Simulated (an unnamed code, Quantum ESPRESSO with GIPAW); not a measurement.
# 45Sc and 35Cl NMR of ScCl3, calculated, part 2 of 2

Wanted: NMR shieldings and quadrupolar couplings for each site of ScCl3.

Quantum ESPRESSO with GIPAW; PBE.

So far. Step 3 (Shieldings): An axis of order three or more runs through Sc, so two principal values coincide and the skew is ±1. In this run the largest span is that of Cl (site symmetry 1), with principal values 377.6, 396.0 and 474.3 ppm.

### 4. Electric field gradients

Level of this step: DFT, PBE, plane-wave PAW, default files, scalar-relativistic, field gradients (unnamed code).

45Sc and 35Cl have a quadrupole moment, which couples to the field gradient and broadens the lines. The gradient is a property of the ground-state density and needs no response; it is taken from a second code that counts the whole PAW charge. C_Q = eQV_zz/h, with Q = -0.22 barn for 45Sc, -0.08112 barn for 35Cl.

This step: DFT, PBE, plane-wave PAW, default files (PAW set soft_2), scalar-relativistic, field gradients (unnamed code), on the same atoms.

Input file input.yaml:

```yaml
crystal:
  lattice:
    - [3.2445363169, 1.8732339159, 6.7990815179]
    - [-3.2445363169, 1.8732339159, 6.7990815179]
    - [0.0, -3.7464678318, 6.7990815179]
  atoms:
    - { symbol: Sc, position: [0.333317896, 0.333317896, 0.333317896] }
    - { symbol: Sc, position: [0.666682104, 0.666682104, 0.666682104] }
    - { symbol: Cl, position: [0.7015552875, 0.4385219687, 0.0700730145] }
    - { symbol: Cl, position: [0.0700730145, 0.7015552875, 0.4385219687] }
    - { symbol: Cl, position: [0.4385219687, 0.0700730145, 0.7015552875] }
    - { symbol: Cl, position: [0.2984447125, 0.5614780313, 0.9299269855] }
    - { symbol: Cl, position: [0.9299269855, 0.2984447125, 0.5614780313] }
    - { symbol: Cl, position: [0.5614780313, 0.9299269855, 0.2984447125] }
kpoints:
  mp_grid: { grid: [3, 3, 3] }
scf:
  occupations: { method: fixed }
hamiltonian:
  xc: pbe
output:
  forces: false
  stress: false
  efg: { quadrupole_moments_barn: { Sc: -0.22, Cl: -0.08112 } }
```

Command:

```bash
$ dft run input.yaml --threads 4 --pin off --max-ram 8192MiB --backend cpu --events-out ev --progress --plain --runs-dir out
```

Log:

```text
[... set-up, SCF cycles and energies left out ...]
--- PAW observables at the nuclei: V_zz in 10²¹ V/m², potentials from the cell's mean, atoms counted from 1 ---
  atom   1  Sc V_zz =    +0.061405   η = 0.0000   by run symmetry: allowed   C_q = -0.3266 MHz
  atom   2  Sc V_zz =    +0.061405   η = 0.0000   by run symmetry: allowed   C_q = -0.3266 MHz
  atom   3  Cl V_zz =    -5.583344   η = 0.5048   by run symmetry: allowed   C_q = +10.9516 MHz
  atom   4  Cl V_zz =    -5.583344   η = 0.5048   by run symmetry: allowed   C_q = +10.9516 MHz
  atom   5  Cl V_zz =    -5.583344   η = 0.5048   by run symmetry: allowed   C_q = +10.9516 MHz
  atom   6  Cl V_zz =    -5.583344   η = 0.5048   by run symmetry: allowed   C_q = +10.9516 MHz
  atom   7  Cl V_zz =    -5.583344   η = 0.5048   by run symmetry: allowed   C_q = +10.9516 MHz
  atom   8  Cl V_zz =    -5.583344   η = 0.5048   by run symmetry: allowed   C_q = +10.9516 MHz
[the lines on potentials at the nuclei are left out]
```

It took 1.6 s on 4 threads of Arm Neoverse V1, shared host; peak memory 0.62 GiB; 4.5 s of CPU time.

The same from gipaw.x, job efg, which warns that it leaves out the neighbours' augmentation charge. V_zz in 10²¹ V/m²:

| site | unnamed code | gipaw.x | η_Q, first | η_Q, second |
| --- | --- | --- | --- | --- |
| Sc | 0.061 | 0.195 | 0.00 | 0.00 |
| Cl | -5.583 | -5.330 | 0.50 | 0.50 |

Among gradients over 0.05 the ratio is farthest from one on Sc, by 218 %; the first column is used below.

Among nuclei of half-integer spin the second-order effect is largest for 35Cl on Cl (spin 3/2, C_Q 10.95 MHz): at 9.4 T it moves the centre of gravity of the MAS line by -2111 ppm from δ_iso, and by a quarter of that at twice the field, by δ_Q = −(3/40)(C_Q/ν0)²(1 + η²/3)[I(I+1) − 3/4]/[I²(2I−1)²] × 10⁶ ppm with ν0 = 39.3 MHz. A line so broad is out of reach of MAS and is recorded static.

### 5. From shieldings to shifts

Covalently bonded atoms count as neighbours within 1.18 times the sum of their radii. Otherwise a cation's neighbours lie within 1.2 times its shortest bond (1.3 for large cations, each anion's radius taken off where they differ), and an anion's are the cations that count it.

| site | atom no. | atoms in cell | surroundings | bonds (Å) | σ_iso (ppm) | C_Q (MHz) | η_Q |
| --- | --- | --- | --- | --- | --- | --- | --- |
| Sc | 1 | 2 | ScCl6 | 2.506 | 453 | -0.33 | 0.00 |
| Cl | 3 | 6 | bound to Sc2 | 2.506 | 416.0 | 10.95 | 0.50 |

Simulated spectrum: 45Sc static powder, 23.5 T (243.4 MHz), central transition to second order, lines broadened by 3 ppm; the axis counts ppm from the isotropic position of Sc, as −Δσ; rigid lattice, with dipolar and J couplings and satellite transitions left out.

offset (ppm), intensity and a bar:
```
     40.3       0.00 
     38.2       0.00 
     36.1       0.00 
     34.0       0.00 
     32.1       0.00 
     30.0       0.01 
     27.9       0.04 #
     26.0       0.13 ####
     23.9       0.18 ######
     21.8       0.20 ######
     19.9       0.20 ######
     17.8       0.21 ######
     15.7       0.22 #######
     13.6       0.23 #######
     11.7       0.24 #######
      9.6       0.25 #######
      7.6       0.26 ########
      5.6       0.27 ########
      3.5       0.29 #########
      1.5       0.31 #########
     -0.5       0.34 ##########
     -2.6       0.37 ###########
     -4.6       0.41 ############
     -6.7       0.47 ##############
     -8.6       0.56 #################
    -10.7       0.79 ########################
    -12.3       1.00 ##############################
    -12.8       0.97 #############################
    -14.7       0.33 ##########
    -16.8       0.04 #
    -18.9       0.02 #
    -20.8       0.01 
    -22.9       0.01 
    -25.0       0.00 
    -26.9       0.00
```

Most prominent maxima (ppm: height): -12.3: 1.00.

Simulated spectrum: 35Cl static powder, 9.4 T (39.3 MHz), central transition to second order, lines broadened by 295 ppm; the axis counts ppm from the isotropic position of Cl, as −Δσ; rigid lattice, with dipolar and J couplings and satellite transitions left out.

offset (ppm), intensity and a bar:
```
     6769       0.00 
     6201       0.00 
     5633       0.00 
     5065       0.09 ###
     4540       0.29 #########
     3973       0.32 ##########
     3405       0.37 ###########
     2880       0.44 #############
     2356       1.00 ##############################
     2312       1.00 ##############################
     1744       0.61 ##################
     1220       0.51 ###############
      652       0.47 ##############
       84       0.55 ################
     -484       0.54 ################
    -1008       0.55 #################
    -1576       0.56 #################
    -2144       0.60 ##################
    -2668       0.67 ####################
    -3192       0.88 ##########################
    -3236       0.87 ##########################
    -3804       0.64 ###################
    -4328       0.55 #################
    -4896       0.50 ###############
    -5464       0.46 ##############
    -6032       0.43 #############
    -6556       0.41 ############
    -7124       0.38 ###########
    -7692       0.36 ###########
    -8217       0.35 ##########
    -8785       0.33 ##########
    -9352       0.31 #########
    -9877       0.07 ##
   -10445       0.00 
   -11013       0.00 
   -11537       0.00
```

Most prominent maxima (ppm: height): 2356: 1.00, -3192: 0.88.

### 6. What the settings change

Each row names what was changed: another functional shows how far the paramagnetic term hangs on the exchange-correlation form.

Changes of σ_iso (ppm) against the run above (PBE, cutoffs 60 and 410 Ry, mesh 3×3×3).

| run | f-sum miss | Sc | Cl |
| --- | --- | --- | --- |
| PBEsol | 0.016 | -12.1 | -20.0 |

### 7. Outcome

```yaml
45sc_shielding_without_shape_term: 453 ppm
45sc_size_of_c_q: 0.33 MHz
35cl_shielding_without_shape_term: 416.0 ppm
35cl_size_of_c_q: 10.95 MHz
```

45Sc has one site (ScCl6), with isotropic shielding 453 ppm (shape term left out) and C_Q -0.33 MHz. A shift needs a reference, δ = σ_ref − σ, fixed on measured compounds; for 45Sc of this kind at this level too few were at hand, or they scattered too widely about a line, so none is given. A finer mesh and a higher cutoff were not carried through on these files. The largest change with the functional is 20.0 ppm in absolute shielding; part of that drops out once each functional has its own reference line. This build of gipaw.x prints that it is not audited and that its numbers are no references by themselves. It also reports spline_ps as false although the input sets it; why was not traced. pw.x warned of eigenvalues not converged in some cycles of 2 ground-state runs, which then met the threshold.

[Banner, clock, file and message-heading lines were taken out of the pw.x and gipaw.x logs.]

[Logs are printed without paths, hosts, clocks, repeated set-up lines and the standing remarks that a program may print on its own settings, such as how far it seeks lower states.]

[Hosts, paths, dates, database ids (printed as entryN), source tags and the programs' standing remarks are cut or masked in the printed files.]

[Where no reference line passes its bar on scatter, no shift is given, so a measured shift of this compound may stand uncompared.]

[This study's Quantum ESPRESSO runs used a patched development version (8.0dev).]
